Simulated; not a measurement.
# Where Ga_Si puts its levels in the gap of SiO2 (P3_121)

Wanted: the transition levels of a substitutional impurity in SiO2 (P3_121), from a cell of 72 host atoms with 1 Si taken out and 1 Ga put in.

Program: an electronic-structure code. Level of theory: place-levels on r2SCAN runs: charge-transition levels and formation energies with image-charge correction and potential alignment at the atomic sites; PAW set soft_1. Results are calculated unless marked as measured.

### 1. The starting structure

The cell holds 72 atoms: 23 Si, 48 O and 1 Ga. Its edges and angles: a = 9.842 Å, b = 9.842 Å, c = 10.833 Å, α = 90.0°, β = 90.0°, γ = 120.0°. It derives from SiO2 (space group P3_121). Nearest the centre at fractional (0.266, 0.266, 0.500): Ga10 at 0.00 Å, O9 at 1.61 Å, O14 at 1.61 Å, O16 at 1.62 Å, O4 at 1.62 Å, Si30 at 3.06 Å, Si38 at 3.06 Å, Si12 at 3.06 Å.

As a file:

```xyz
72
Lattice="9.8422 0.0000 0.0000 -4.9211 8.5236 0.0000 0.0000 0.0000 10.8331" Properties=species:S:1:pos:R:3 pbc="T T T"
Si    1.3066    2.2631    0.0000
Si   -1.1539    1.9987    3.6110
Si    2.3079    0.0000    1.8055
O     0.3072    1.7610    4.2497
O     0.7818    3.6474    0.6387
O    -1.0891    3.1152    2.4442
O     1.3715    1.1466    1.1668
O     3.2424    0.6144    2.9723
O     2.7678    2.5008    4.7778
Ga    1.3066    2.2631    5.4165
Si   -1.1539    1.9987    9.0276
Si    2.3079    0.0000    7.2220
O     0.3072    1.7610    9.6663
O     0.7818    3.6474    6.0552
O    -1.0891    3.1152    7.8608
O     1.3715    1.1466    6.5833
O     3.2424    0.6144    8.3889
O     2.7678    2.5008   10.1944
Si   -1.1539    6.5249    0.0000
Si   -3.6145    6.2605    3.6110
Si   -0.1527    4.2618    1.8055
O    -2.1533    6.0228    4.2497
O    -1.6787    7.9092    0.6387
O    -3.5496    7.3770    2.4442
O    -1.0891    5.4084    1.1668
O     0.7818    4.8762    2.9723
O     0.3072    6.7626    4.7778
Si   -1.1539    6.5249    5.4165
Si   -3.6145    6.2605    9.0276
Si   -0.1527    4.2618    7.2220
O    -2.1533    6.0228    9.6663
O    -1.6787    7.9092    6.0552
O    -3.5496    7.3770    7.8608
O    -1.0891    5.4084    6.5833
O     0.7818    4.8762    8.3889
O     0.3072    6.7626   10.1944
Si    6.2277    2.2631    0.0000
Si    3.7672    1.9987    3.6110
Si    7.2290    0.0000    1.8055
O     5.2283    1.7610    4.2497
O     5.7029    3.6474    0.6387
O     3.8320    3.1152    2.4442
O     6.2926    1.1466    1.1668
O     8.1635    0.6144    2.9723
O     7.6889    2.5008    4.7778
Si    6.2277    2.2631    5.4165
Si    3.7672    1.9987    9.0276
Si    7.2290    0.0000    7.2220
O     5.2283    1.7610    9.6663
O     5.7029    3.6474    6.0552
O     3.8320    3.1152    7.8608
O     6.2926    1.1466    6.5833
O     8.1635    0.6144    8.3889
O     7.6889    2.5008   10.1944
Si    3.7672    6.5249    0.0000
Si    1.3066    6.2605    3.6110
Si    4.7684    4.2618    1.8055
O     2.7678    6.0228    4.2497
O     3.2424    7.9092    0.6387
O     1.3715    7.3770    2.4442
O     3.8320    5.4084    1.1668
O     5.7029    4.8762    2.9723
O     5.2283    6.7626    4.7778
Si    3.7672    6.5249    5.4165
Si    1.3066    6.2605    9.0276
Si    4.7684    4.2618    7.2220
O     2.7678    6.0228    9.6663
O     3.2424    7.9092    6.0552
O     1.3715    7.3770    7.8608
O     3.8320    5.4084    6.5833
O     5.7029    4.8762    8.3889
O     5.2283    6.7626   10.1944
```

Screening for the image-charge correction: ε∞ = (2.49, 2.49, 2.52), ε0 = (4.64, 4.64, 4.86), computed on the host (DFPT, PBEsol, on the r2SCAN cell), and a cell off the functional's own equilibrium shifts the ionic part.

The cell's shortest repeat is 9.8 Å.

### 2. Charge states

A transition level is the Fermi level at which two charge states cost the same, so each charge needs its own total energy, at its own relaxed structure.

Random displacements of about 0.05 Å break the site symmetry at the start, so that the relaxation can reach a distorted minimum if there is one. Forces are taken at one point at (¼, ¼, ¼). The cell holds 1 electron more than the neutral one, with a uniform background that keeps it neutral on the whole.

The sampling was tested on the host first: at the k-points planned (1x1x1 shifted 0.25 0.25 0.25) its energy lies 0.000 eV an atom from the dense-mesh value, under the bound of 0.02 eV set for this test; that bounds the host's error, not the defect's.

One of the inputs; charge, spin and start change from state to state.

The input, qm1.relax/input.yaml:

```yaml
crystal:
  lattice:
    - [4.92110207, 0.0, 0.0]
    - [-2.46055103, 4.2617994, 0.0]
    - [0.0, 0.0, 5.41653476]
  atoms:
    - { symbol: Si, position: [0.53102872, 0.53102872, 0.0] }
    - { symbol: Si, position: [0.0, 0.46897128, 0.66666667] }
    - { symbol: Si, position: [0.46897128, 0.0, 0.33333333] }
    - { symbol: O, position: [0.26903805, 0.413213, 0.78458424] }
    - { symbol: O, position: [0.586787, 0.85582505, 0.11791757] }
    - { symbol: O, position: [0.14417495, 0.73096195, 0.4512509] }
    - { symbol: O, position: [0.413213, 0.26903805, 0.21541576] }
    - { symbol: O, position: [0.73096195, 0.14417495, 0.5487491] }
    - { symbol: O, position: [0.85582505, 0.586787, 0.88208243] }
  supercell: [2, 2, 2]
  defects: [{ substitution: { at: 9, symbol: Ga } }]
total_charge: -1
basis:
  ecutwfc: 500
  xc_grid: 2
hamiltonian:
  xc: r2scan
  pseudopotentials: { kind: paw, paw: { folder: soft_1 } }
kpoints:
  mp_grid: { grid: [1, 1, 1], shift: [0.25, 0.25, 0.25] }
scf:
  occupations: { method: fixed }
  max_iter: 80
output:
  forces: true
  charged_corrections: { epsilon: [2.49, 2.49, 2.52], static_epsilon: [4.64, 4.64, 4.86] }
relax:
  f_tol: 0.02
  max_steps: 80
  random_displacement: { amplitude: 0.05, seed: 5024 }
checkpoint:
  write: "../qm1.relax.run"
  compress: false
  write_wavefunctions: true
  write_every: 100000
```

Run with:

```console
$ dft run input.yaml --threads 8 --pin off --max-ram 22609MiB --backend cpu --events-out ev --progress --plain --runs-dir out
```

Defect states can disperse in a cell of this size, so the energy is taken again at a 2×2×2 shifted mesh, on the relaxed structure.

The run of this state that the levels use, under r2SCAN:

The input, qm1.point/input.yaml:

```yaml
crystal:
  checkpoint: "../qm1.relax.run"
  host: checkpoint
total_charge: -1
basis:
  ecutwfc: 500
  xc_grid: 2
hamiltonian:
  xc: r2scan
  pseudopotentials: { kind: paw, paw: { folder: soft_1 } }
kpoints:
  mp_grid: { grid: [2, 2, 2], shift: [0.5, 0.5, 0.5] }
scf:
  occupations: { method: fermi_dirac, width: 0.01 }
  max_iter: 80
output:
  forces: true
  eigenvalues: true
  charged_corrections:
    epsilon: [2.49, 2.49, 2.52]
    static_epsilon: [4.64, 4.64, 4.86]
    defect_position: [0.265514, 0.265514, 0.5]
  eigenstates: { localisation: true }
  populations: true
  band_densities: [{ bands: [v1, v1] }, { bands: [c1, c1] }]
  write_density: true
  write_potential: true
  volumetric_format: npy
  elf: true
checkpoint:
  read: "../qm1.relax.run"
  write: "../qm1.point.run"
  compress: false
  write_wavefunctions: false
  write_every: 100000
```

Relaxations under r2SCAN at one point at (¼, ¼, ¼); times on 8 threads of Arm Neoverse V2, shared host:

| charge | moment (μB) | occupations | outcome | steps | largest displacement against the far atoms (Å) | time |
| --- | --- | --- | --- | --- | --- | --- |
| −1 | 0 | fixed | converged | 6 | 0.31 | 2.5 min |
| 0 | 1 | fixed | converged | 8 | 0.29 | 6 min |
| +1 | 0 | fixed | not converged | - | - | 82 s |
| +1 | 0 | fermi-dirac | converged | 8 | 0.29 | 5.8 min |
| +1 | 2 | fixed | converged | 12 | 0.29 | 16 min |

Single points under r2SCAN at a 2×2×2 shifted mesh; times on 8 threads of Arm Neoverse V2, shared host:

| charge | moment (μB) | occupations | outcome | time |
| --- | --- | --- | --- | --- |
| −1 | 0 | fermi-dirac | converged | 92 s |
| 0 | 1 | fermi-dirac | converged | 3 min |
| +1 | 0 | fermi-dirac | converged | 1.8 min |
| +1 | 2 | fermi-dirac | converged | 4.8 min |

Distances (Å) from Ga10 to the nearest atoms after relaxation with r2SCAN:

| charge | moment (μB) | 1. | 2. | 3. | 4. | 5. | 6. |
| --- | --- | --- | --- | --- | --- | --- | --- |
| −1 | 0 | O 1.80 | O 1.80 | O 1.81 | O 1.81 | Si 3.09 | Si 3.09 |
| 0 | 1 | O 1.80 | O 1.80 | O 1.82 | O 1.82 | Si 3.14 | Si 3.14 |
| +1 | 0 | O 1.80 | O 1.80 | O 1.81 | O 1.81 | Si 3.14 | Si 3.14 |
| +1 | 2 | O 1.80 | O 1.81 | O 1.81 | O 1.82 | Si 3.15 | Si 3.15 |

### 3. place-levels, r2SCAN

A charged cell interacts with its images and the background, and its potential has another zero than the host's. place-levels removes the first by a point-charge model, screened by the static dielectric constant since the ions have relaxed around the charge, and the second by comparing potentials at atoms far from the defect.

The host is a run of the defect-free crystal in the same cutoffs, grids and k-points, so that basis and sampling errors cancel in part in the differences. The host is run in a cell of 9 atoms on a matching mesh. Its band edges are searched through the zone by a band path, so the gap is smaller than, or equal to, that on the mesh. Chemical potentials are energies per atom of Si (diamond) and Ga (alpha-Ga (Cmce)), run with the same functional and cutoff.

The input, levels.point.yaml:

```yaml
host:
  run: host.point.run
states: [qm1.point.run, q0_M1.point.run, qp1.point.run, qp1_M2.point.run]
geometry_from:
  qm1.point.run: qm1.relax.run
  q0_M1.point.run: q0_M1.relax.run
  qp1.point.run: qp1.relax_smeared.run
  qp1_M2.point.run: qp1_M2.relax.run
  host.point.run: host.relax.run
chemical_potentials:
  Si:
    energy: -639.06578
    dataset: <sha256 of the dataset>
  Ga:
    energy: -3790.270342
    dataset: <sha256 of the dataset>
epsilon: [2.49, 2.49, 2.52]
static_epsilon: [4.64, 4.64, 4.86]
vertical:
  - { from: qm1.point.run, to: qm1.point_neutral.run }
  - { from: qp1.point.run, to: qp1.point_neutral.run }
  - { from: qp1_M2.point.run, to: qp1_M2.point_neutral.run }
```

Run with:

```console
$ dft place-levels levels.point.yaml -- --threads 8 --pin off --max-ram 22609MiB
```

Numbers of over 12 decimals in the logs are rounded to 6 here.

What it wrote:

```text
[... repeated set-up lines and file paths are left out, and long positions are rounded to six places ...]
(+1/0) 0.000 eV above the valence edge (-0.180 eV without the band-filling correction), 6.602 eV under the conduction edge
(0/-1) 0.775 eV above the valence edge, 5.826 eV under the conduction edge
formation energy of charge +1: +6.207 eV with the Fermi level at the valence edge
formation energy of charge 0: +6.207 eV with the Fermi level at the valence edge
formation energy of charge -1: +6.983 eV with the Fermi level at the valence edge
vertical -1 to 0: no energy, since no alignment is typed
  the change from vertical[0].from (qm1.point.run) to vertical[0].to (qm1.point_neutral.run): by its potential at epsilon [2.49, 2.49, 2.52] it stands at 0.273 0.273 0.500, with an rms radius of about 3.3 Å (1.7 1.7 2.4 Å across the planes of the cell's [...]
vertical +1 to 0: no energy, since no alignment is typed
  the change from vertical[1].from (qp1.point.run) to vertical[1].to (qp1.point_neutral.run): by its potential at epsilon [2.49, 2.49, 2.52] it stands at 0.293 0.291 0.978, with an rms radius of about 6.3 Å (2.8 2.8 4.8 Å across the planes of the cell's [...]
vertical +1 to 0: no energy, since no alignment is typed
  the change from vertical[2].from (qp1_M2.point.run) to vertical[2].to (qp1_M2.point_neutral.run): by its potential at epsilon [2.49, 2.49, 2.52] it stands at 0.298 0.307 0.491, with an rms radius of about 4.1 Å (1.9 2.0 3.1 Å across the planes of the cell's [...]
  edges by r2scan, gap 6.602 eV; the host is sampled to repeats of 19.68 Å
  the defect's cells are sampled to repeats of 19.68 Å, like sampling
  charge +1: -45869.2304 eV with its correction of +0.321 eV, at epsilon [4.64, 4.64, 4.86], aligned at sites: -0.1274 eV, mean over 31 atomic sites at or beyond 4.92 Å from the defect at [0.2655, 0.2655, 0.5000], with +0.005105 for the charge's moments and [...]
  states[3] (qp1_M2.point.run): levels filled in part (TS 0.010 eV): its energy is of no whole electron's
  charge 0: +0.000 eV for its dipole among its images, +0.000 omitted
  charge -1: -45864.6143 eV with its correction of +0.343 eV, at epsilon [4.64, 4.64, 4.86], aligned at sites: +0.1046 eV, mean over 31 atomic sites at or beyond 4.92 Å from the defect at [0.2655, 0.2655, 0.5000], with +0.004444 for the charge's moments and [...]
  charge +1: states[2] (qp1.point.run) stands 0.131 eV higher, with a moment of 0.00 μB against 2.00
  states[2] (qp1.point.run): levels filled in part (TS 0.026 eV): its energy is of no whole electron's
  of states[3] (qp1_M2.point.run): it parts from the run at its places by a charge that spreads by about 3.1 Å along one vector (1.9 Å or more is wide), by its potential at epsilon [2.49, 2.49, 2.52], taken for that of held ions (one typed too small widens [...]
  of states[1] (q0_M1.point.run): its displacements don't fall off away from the defect: farther atoms stand 0.045 Å off the host's places. [...]
  of states[0] (qm1.point.run): it parts from the run at its places by a charge that spreads by about 2.4 Å along one vector (1.9 Å or more is wide), by its potential at epsilon [2.49, 2.49, 2.52], taken for that of held ions (one typed too small widens it), [...]
  of states[2] (qp1.point.run): it parts from the run at its places by a charge that spreads by about 4.8 Å along one vector (1.9 Å or more is wide), by its potential at epsilon [2.49, 2.49, 2.52], taken for that of held ions (one typed too small widens it), [...]
  of vertical[0].from (qm1.point.run): its displacements don't fall off away from the defect: farther atoms stand 0.046 Å off the host's places. [...]
  vertical[0].to (qm1.point_neutral.run): levels filled in part (TS 0.007 eV): its energy is of no whole electron's
  of vertical[0].to (qm1.point_neutral.run): its displacements don't fall off away from the defect: farther atoms stand 0.046 Å off the host's places. [...]
  vertical[1].from (qp1.point.run): levels filled in part (TS 0.026 eV): its energy is of no whole electron's
  of vertical[1].from (qp1.point.run): its displacements don't fall off away from the defect: farther atoms stand 0.049 Å off the host's places. [...]
  of vertical[1].to (qp1.point_neutral.run): its displacements don't fall off away from the defect: farther atoms stand 0.049 Å off the host's places. [...]
  vertical[2].from (qp1_M2.point.run): levels filled in part (TS 0.010 eV): its energy is of no whole electron's
  of vertical[2].from (qp1_M2.point.run): its displacements don't fall off away from the defect: farther atoms stand 0.047 Å off the host's places. [...]
  of vertical[2].to (qp1_M2.point_neutral.run): its displacements don't fall off away from the defect: farther atoms stand 0.047 Å off the host's places. [...]
```

Run time: 0.41 s. Hardware: 8 threads of Arm Neoverse V2, shared host.

Levels between the charges placed, in eV above the valence top:

|  | gap (eV) | (+1/0) | (0/−1) |
| --- | --- | --- | --- |
| r2SCAN | 6.60 | 0.00 | 0.78 |

Corrections by state:

| charge | moment (μB) | image terms and alignment (eV) | band filling (eV) | ε used | over the lowest of its charge, as the program ranks them, band filling apart (eV) |
| --- | --- | --- | --- | --- | --- |
| +1 | 2.0 | 0.321 | -0.180 | principal values (4.64, 4.64, 4.86) | 0.000 |
| 0 | 1.0 | 0.000 | - | - | 0.000 |
| −1 | 0.0 | 0.343 | - | principal values (4.64, 4.64, 4.86) | 0.000 |
| +1 | 0.0 | 0.256 | - | principal values (4.64, 4.64, 4.86) | 0.131 |

The charged structures listed were also run neutral, and place-levels reads from each pair, by the potential or the spins, how wide the charge is by which they differ; that can be the carrier of either run.

| charge | rms radius (Å) | spread where it is widest against the cell (Å) | wide from (Å) | reading |
| --- | --- | --- | --- | --- |
| +1 | 4.1 | 3.10 | 1.88 | wide |
| −1 | 3.3 | 2.35 | 1.88 | wide |

The neutral runs of these pairs need not share the spin of the lowest neutral state, and very wide values only mean spread over the cell.

From the program's caveats on the states, each cut to its opening words:

- charge +1 (2 μB): it parts from the run at its places by a charge that spreads by about 3.1 Å along one vector (1.9 Å or more is wide), by its potential at epsilon [2.49, 2.49, [...]
- charge +1 (2 μB): a band-filling correction moves a carrier to the host's band edge, which changes its energy by -0.180 eV
- charge +1 (2 μB): its displacements don't fall off away from the defect: farther atoms stand 0.047 Å off the host's places
- charge +1 (2 μB), 0 (1 μB): flagged: stability check not made
- charge 0 (1 μB): its displacements don't fall off away from the defect: farther atoms stand 0.045 Å off the host's places
- charge −1: it parts from the run at its places by a charge that spreads by about 2.4 Å along one vector (1.9 Å or more is wide), by its potential at epsilon [2.49, 2.49, [...]
- charge −1: its alignment with the host at atomic sites is doubtful: the mean over the far sites moves by -0.0503 eV from their farther parts to their nearer, more than [...]
- charge −1: its displacements don't fall off away from the defect: farther atoms stand 0.046 Å off the host's places
- charge +1: it parts from the run at its places by a charge that spreads by about 4.8 Å along one vector (1.9 Å or more is wide), by its potential at epsilon [2.49, 2.49, [...]
- charge +1: its alignment with the host at atomic sites is doubtful: the mean over the far sites moves by +0.0729 eV from their farther parts to their nearer, more than [...]
- charge +1: its displacements don't fall off away from the defect: farther atoms stand 0.049 Å off the host's places

The host's formation energy from the elements is -3.018 eV per atom; it sets how far the chemical potentials can move.

Limit set by the element alone; other compounds of these elements are not counted. Chemical potentials from the elements' reference states: O 0.00 eV, Si -9.06 eV, Ga 0.00 eV. Formation energies (O-rich), with the Fermi level at the valence top and at the conduction bottom (gap 6.60 eV):

| charge | at valence top (eV) | at conduction bottom (eV) | correction included (eV) |
| --- | --- | --- | --- |
| +1 | -2.85 | 3.75 | 0.14 |
| 0 | -2.85 | -2.85 | 0.00 |
| −1 | -2.07 | -8.67 | 0.34 |

```csv
Fermi level (eV),lowest formation energy (eV)
0.00,-2.85
0.60,-2.85
1.20,-3.27
1.80,-3.87
2.40,-4.47
3.00,-5.07
3.60,-5.68
4.20,-6.28
4.80,-6.87
5.40,-7.47
6.00,-8.07
6.60,-8.67
```

Limit set by the element alone; other compounds of these elements are not counted. Chemical potentials from the elements' reference states: Si 0.00 eV, O -4.53 eV, Ga 0.00 eV. Formation energy by charge state (Si-rich; gap 6.60 eV):

| charge | at valence top (eV) | at conduction bottom (eV) | correction included (eV) |
| --- | --- | --- | --- |
| +1 | 6.21 | 12.81 | 0.14 |
| 0 | 6.21 | 6.21 | 0.00 |
| −1 | 6.98 | 0.38 | 0.34 |

```tsv
Fermi level (eV)	lowest formation energy (eV)
0.00	6.21
0.60	6.21
1.20	5.78
1.80	5.18
2.40	4.58
3.00	3.98
3.60	3.38
4.20	2.78
4.80	2.18
5.40	1.58
6.00	0.98
6.60	0.38
```

### 4. Results

* gap of the host: 6.60 eV (r2SCAN)
* level (plus 1/0): 0.00 eV above the valence top (-0.18 eV above the valence top without the band-filling term)
* level (0/minus 1): 0.78 eV above the valence top
* lowest of the charges placed, just above the valence top (0.02 eV): 0
* lowest of the charges placed, just below the conduction bottom (0.02 eV): −1
* lowest formation energy at mid-gap of the charges run, O-rich: -5.37 eV
* lowest formation energy at mid-gap of the charges run, Si-rich: 3.68 eV

In words: Of the charges placed (−1, 0 and +1), the lowest changes at 0.78 eV (0/−1) above the valence top, in a gap of 6.60 eV. Charges below −1 were not placed, so these runs say nothing of levels that involve them. States placed: +1 at 2 μB and 0 μB; 0 at 1 μB; −1 at 0 μB. Other spin states or structures, where not listed, weren't placed. The program finds carriers beyond a band edge of the host and adds a band-filling term at charge +1 (-0.18 eV); steps to such a charge show no bound level, and a defect level inside a band would be read the same way. Ga is taken at its element; compounds, which aren't counted here, bound the chemical potentials and would shift these formation energies. The lowest formation energy (O-rich) is negative across the gap, so the defect would form by itself: these chemical potentials lie beyond what competing compounds allow, or the host is unstable against it. The program doubts the alignment of potentials for at least one state, a sign that the cell is small. Keep in mind: r2SCAN makes the gap too small and tends to spread out bound carriers; where a gas molecule sets a chemical potential or the host's formation energy, its binding is uncorrected; force components of up to 0.10 eV/Å remain in a run at the final settings.

[Logs are printed without paths, hosts, clocks, repeated set-up lines and the standing remarks that a program may print on its own settings, such as how far it seeks lower states.]

[Hosts, paths, dates, database ids (printed as entryN), source tags and the programs' standing remarks are cut or masked in the printed files.]

[Where a table of states has a column of steps, it counts the stored structures, which are thinned; the runs took as many ionic steps or more.]

[A defect's name tells the site on which it was built; relaxed atoms can leave that site.]

[For some hosts the program warned that the k-mesh of the response run may be too coarse for force constants and the static dielectric constant; such warnings are not shown here.]
